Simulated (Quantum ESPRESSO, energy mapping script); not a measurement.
# VOF2 monolayer: J from the energies of magnetic orders (strain in the plane to area × 1.05), part 2 of 2

Wanted: the magnetic order of VOF2 monolayer, its couplings and an estimate of its ordering temperature, by PBE+U (3.68 eV), QE, GBRV.

PBE with U = 3.68 eV on V d, ortho-atomic projectors; plane waves, U on orthogonalised atomic orbitals unless named otherwise, collinear spin, no spin–orbit coupling.

So far. Step 2 (Run 1 (parallel; cell A, 8 atoms)): The run ends ferromagnetic. Step 3 (Run 2 (compensated +−; cell A, 8 atoms)): The run ends antiferromagnetic, 8.60 meV a magnetic atom above the parallel order of its cell, a difference that unlike orbital or electronic states can set, not exchange alone.

**4. Parallel start in cell B (8 atoms)**

Level of this step: PBE with U = 3.68 eV on V d, ortho-atomic projectors, GBRV potentials (Quantum ESPRESSO).

The parallel order again, as the reference for this cell.

This run holds the same structure in another cell (a 6.323 → 3.161 Å, b 3.824 → 7.648 Å).

pw.in reads:

```
&control
  calculation = 'scf'
  prefix = 'pw'
  outdir = './tmp/'
  pseudo_dir = './pseudo/'
  verbosity = 'low'
/
&system
  ibrav = 0
  nat = 8
  ntyp = 3
  ecutwfc = 45
  ecutrho = 360
  nbnd = 48
  occupations = 'smearing'
  smearing = 'fd'
  degauss = 0.00367493
  nspin = 2
  starting_magnetization(1) = 0.1538
/
&electrons
  conv_thr = 2.0e-08
  electron_maxstep = 120
  mixing_beta = 0.3
  mixing_mode = 'plain'
/
ATOMIC_SPECIES
  V 50.9415 V.upf
  O 15.9990 O.upf
  F 18.9984 F.upf
CELL_PARAMETERS angstrom
  3.16132469 0.00000000 0.00000000
  0.00000000 7.64804943 0.00000000
  0.00000000 0.00000000 17.49512100
ATOMIC_POSITIONS crystal
  V 0.48022100 0.23443200 0.50000000
  V 0.48022100 0.73443200 0.50000000
  O 0.48022100 0.00912350 0.50000000
  O 0.48022100 0.50912350 0.50000000
  F 0.98022100 0.26136450 0.42869100
  F 0.98022100 0.76136450 0.42869100
  F 0.98022100 0.26136450 0.57130900
  F 0.98022100 0.76136450 0.57130900
K_POINTS automatic
  7 3 1 0 0 0
HUBBARD {ortho-atomic}
U V-3d 3.68
```

Started as:

```bash
> OMP_NUM_THREADS=1 mpirun -n 4 pw.x -nk 4 -in pw.in > pw.out
```

The log of the run:

```text
[banner, memory and clock lines left out]
Program PWSCF v.7.5 starts
[...]
unit-cell volume          =    2854.5216 (a.u.)^3
     number of atoms/cell      =            8
[...]
number of electrons       =        66.00
     number of Kohn-Sham states=           48
     kinetic-energy cutoff     =      45.0000  Ry
     charge density cutoff     =     360.0000  Ry
[...]
The total energy is F=E-TS. E is the sum of the following terms:
     one-electron contribution =   -2642.34323680 Ry
     hartree contribution      =    1325.00920513 Ry
     xc contribution           =     -90.62792678 Ry
     ewald contribution        =     858.17332476 Ry
     Hubbard energy            =       0.41449178 Ry
     total magnetization       =     2.00 Bohr mag/cell
     absolute magnetization    =     3.20 Bohr mag/cell
     convergence has been achieved in  17 iterations
[key lines of the parts left out:]
!    total energy              =    -549.37414191 Ry
the Fermi energy is    -4.7641 ev
```

The job ended after 2.4 min (4 MPI ranks of Arm Neoverse V1, shared host; peak memory 2.3 GiB).

The run ends ferromagnetic. For each magnetic atom its energy differs from the parallel run of the first cell by 0.01 meV, an error that one common reference would have brought in.

**5. Compensated +− start in cell B (8 atoms)**

This order reverses 0 of the 2 neighbours at 3.16 Å and 2 of the 2 neighbours at 3.82 Å, counted for an average magnetic atom.

Edit pw.in of step 4 so:

```diff
@@ -10,6 +10,6 @@
   nat = 8
-  ntyp = 3
+  ntyp = 4
   ecutwfc = 45
   ecutrho = 360
-  nbnd = 48
+  nbnd = 46
   occupations = 'smearing'
@@ -19,2 +19,3 @@
   starting_magnetization(1) = 0.1538
+  starting_magnetization(2) = -0.1538
 /
@@ -27,3 +28,4 @@
 ATOMIC_SPECIES
-  V 50.9415 V.upf
+  V1 50.9415 V.upf
+  V2 50.9415 V.upf
   O 15.9990 O.upf
@@ -35,4 +37,4 @@
 ATOMIC_POSITIONS crystal
-  V 0.48022100 0.23443200 0.50000000
-  V 0.48022100 0.73443200 0.50000000
+  V1 0.48022100 0.23443200 0.50000000
+  V2 0.48022100 0.73443200 0.50000000
   O 0.48022100 0.00912350 0.50000000
@@ -46,2 +48,3 @@
 HUBBARD {ortho-atomic}
-U V-3d 3.68
+U V1-3d 3.68
+U V2-3d 3.68
```

The log of the run:

```text
[banner, memory and clock lines left out]
Program PWSCF v.7.5 starts
[...]
unit-cell volume          =    2854.5216 (a.u.)^3
     number of atoms/cell      =            8
[...]
number of electrons       =        66.00
     number of Kohn-Sham states=           46
     kinetic-energy cutoff     =      45.0000  Ry
     charge density cutoff     =     360.0000  Ry
[...]
The total energy is F=E-TS. E is the sum of the following terms:
     one-electron contribution =   -2642.32681823 Ry
     hartree contribution      =    1324.98767782 Ry
     xc contribution           =     -90.62267313 Ry
     ewald contribution        =     858.17332476 Ry
     Hubbard energy            =       0.41489562 Ry
     total magnetization       =     0.00 Bohr mag/cell
     absolute magnetization    =     3.06 Bohr mag/cell
     convergence has been achieved in  17 iterations
[key lines of the parts left out:]
!    total energy              =    -549.37359316 Ry
the Fermi energy is    -4.6478 ev
```

It took 2.5 min on 4 MPI ranks; peak memory 2.3 GiB; 10 min of CPU time.

The run ends antiferromagnetic, 3.73 meV a magnetic atom above the parallel order of its cell, a difference that unlike orbital or electronic states can set, not exchange alone.

**6. Parallel start in cell C (8 atoms)**

The parallel order again, as the reference for this cell.

This run holds the same structure in another cell (a 3.161 → 4.962 Å, γ 90.0 → 39.6°).

pw.in reads:

```
&control
  calculation = 'scf'
  prefix = 'pw'
  outdir = './tmp/'
  pseudo_dir = './pseudo/'
  verbosity = 'low'
/
&system
  ibrav = 0
  nat = 8
  ntyp = 3
  ecutwfc = 45
  ecutrho = 360
  nbnd = 48
  occupations = 'smearing'
  smearing = 'fd'
  degauss = 0.00367493
  nspin = 2
  starting_magnetization(1) = 0.1538
/
&electrons
  conv_thr = 2.0e-08
  electron_maxstep = 120
  mixing_beta = 0.3
  mixing_mode = 'plain'
/
ATOMIC_SPECIES
  V 50.9415 V.upf
  O 15.9990 O.upf
  F 18.9984 F.upf
CELL_PARAMETERS angstrom
  3.16132469 3.82402472 0.00000000
  0.00000000 7.64804943 0.00000000
  0.00000000 0.00000000 17.49512100
ATOMIC_POSITIONS crystal
  V 0.48022100 0.99432150 0.50000000
  V 0.48022100 0.49432150 0.50000000
  O 0.48022100 0.76901300 0.50000000
  O 0.48022100 0.26901300 0.50000000
  F 0.98022100 0.77125400 0.42869100
  F 0.98022100 0.27125400 0.42869100
  F 0.98022100 0.77125400 0.57130900
  F 0.98022100 0.27125400 0.57130900
K_POINTS automatic
  7 7 1 0 0 0
HUBBARD {ortho-atomic}
U V-3d 3.68
```

The log of the run:

```text
[banner, memory and clock lines left out]
Program PWSCF v.7.5 starts
[...]
unit-cell volume          =    2854.5216 (a.u.)^3
     number of atoms/cell      =            8
[...]
number of electrons       =        66.00
     number of Kohn-Sham states=           48
     kinetic-energy cutoff     =      45.0000  Ry
     charge density cutoff     =     360.0000  Ry
[...]
The total energy is F=E-TS. E is the sum of the following terms:
     one-electron contribution =   -2642.34319393 Ry
     hartree contribution      =    1325.00912106 Ry
     xc contribution           =     -90.62794091 Ry
     ewald contribution        =     858.17332476 Ry
     Hubbard energy            =       0.41448486 Ry
     total magnetization       =     2.00 Bohr mag/cell
     absolute magnetization    =     3.20 Bohr mag/cell
     convergence has been achieved in  17 iterations
[key lines of the parts left out:]
!    total energy              =    -549.37420416 Ry
the Fermi energy is    -4.7461 ev
```

Elapsed: 6.2 min, on 4 MPI ranks; peak memory 2.8 GiB.

The run ends ferromagnetic. For each magnetic atom its energy differs from the parallel run of the first cell by -0.42 meV, an error that one common reference would have brought in.

**7. Run 6 (compensated +−; cell C, 8 atoms)**

This order reverses 2 of the 2 neighbours at 3.16 Å and 2 of the 2 neighbours at 3.82 Å, counted for an average magnetic atom.

Edit pw.in of step 6 so:

```diff
@@ -10,6 +10,6 @@
   nat = 8
-  ntyp = 3
+  ntyp = 4
   ecutwfc = 45
   ecutrho = 360
-  nbnd = 48
+  nbnd = 46
   occupations = 'smearing'
@@ -19,2 +19,3 @@
   starting_magnetization(1) = 0.1538
+  starting_magnetization(2) = -0.1538
 /
@@ -27,3 +28,4 @@
 ATOMIC_SPECIES
-  V 50.9415 V.upf
+  V1 50.9415 V.upf
+  V2 50.9415 V.upf
   O 15.9990 O.upf
@@ -35,4 +37,4 @@
 ATOMIC_POSITIONS crystal
-  V 0.48022100 0.99432150 0.50000000
-  V 0.48022100 0.49432150 0.50000000
+  V1 0.48022100 0.99432150 0.50000000
+  V2 0.48022100 0.49432150 0.50000000
   O 0.48022100 0.76901300 0.50000000
@@ -46,2 +48,3 @@
 HUBBARD {ortho-atomic}
-U V-3d 3.68
+U V1-3d 3.68
+U V2-3d 3.68
```

The log of the run:

```text
[banner, memory and clock lines left out]
Program PWSCF v.7.5 starts
[...]
unit-cell volume          =    2854.5216 (a.u.)^3
     number of atoms/cell      =            8
[...]
number of electrons       =        66.00
     number of Kohn-Sham states=           46
     kinetic-energy cutoff     =      45.0000  Ry
     charge density cutoff     =     360.0000  Ry
[...]
The total energy is F=E-TS. E is the sum of the following terms:
     one-electron contribution =   -2642.31448551 Ry
     hartree contribution      =    1324.97604933 Ry
     xc contribution           =     -90.62245960 Ry
     ewald contribution        =     858.17332476 Ry
     Hubbard energy            =       0.41490329 Ry
     total magnetization       =    -0.00 Bohr mag/cell
     absolute magnetization    =     3.04 Bohr mag/cell
     convergence has been achieved in  16 iterations
[key lines of the parts left out:]
!    total energy              =    -549.37266773 Ry
the Fermi energy is    -4.4807 ev
```

The job ended after 5.8 min (4 MPI ranks; peak memory 2.8 GiB).

The run ends antiferromagnetic, 10.45 meV a magnetic atom above the parallel order of its cell, a difference that unlike orbital or electronic states can set, not exchange alone.

**8. Mapping onto a Heisenberg model**

Each energy difference is a sum of couplings weighted by the pairs that the order reverses. A few near shells are fitted to the differences by least squares. Energies are those extrapolated to zero occupation width, not the free energies F.

The orders side by side; each is measured from the parallel order in the same cell and on the same mesh:

| order | atoms | energy (meV a magnetic atom) | moments (μB) | moments kept as typed | opposed neighbours at 3.16, 3.82 Å |
| --- | --- | --- | --- | --- | --- |
| parallel in cell A | 8 | 0.00 | 0.89 | yes | 0, 0 |
| compensated +− in cell A | 8 | 8.60 | 0.88 | yes | 2, 0 |
| parallel in cell B | 8 | 0.00 | 0.89 | yes | 0, 0 |
| compensated +− in cell B | 8 | 3.73 | 0.88 | yes | 0, 2 |
| parallel in cell C | 8 | 0.00 | 0.89 | yes | 0, 0 |
| compensated +− in cell C | 8 | 10.45 | 0.87 | yes | 2, 2 |

Couplings from the energies, with E = −Σ J e·e over ordered pairs:

| pair | distance (Å) | neighbours | J (meV) |
| --- | --- | --- | --- |
| V–V | 3.16 | 2 | 1.99 |
| V–V | 3.82 | 2 | 0.776 |

**9. Results**

```json
{
  "couplings": "not to be trusted"
}
```

**Reading.** The warning signs here (open shells started apart) can come from unlike orbital states, and these open shells were not started from one set of occupation matrices, so the fitted couplings are not taken as the crystal's.

[Logs and program files are shortened in this print: banners, set-up blocks, solver, clock and traceback lines can be left out without a mark of their own.]

[Logs are printed without paths, hosts, clocks, repeated set-up lines and the standing remarks that a program may print on its own settings, such as how far it seeks lower states.]

[Hosts, paths, dates, database ids (printed as entryN), source tags and the programs' standing remarks are cut or masked in the printed files.]

[Where a cell is said to come from a database of computed structures, the database is the Materials Project.]
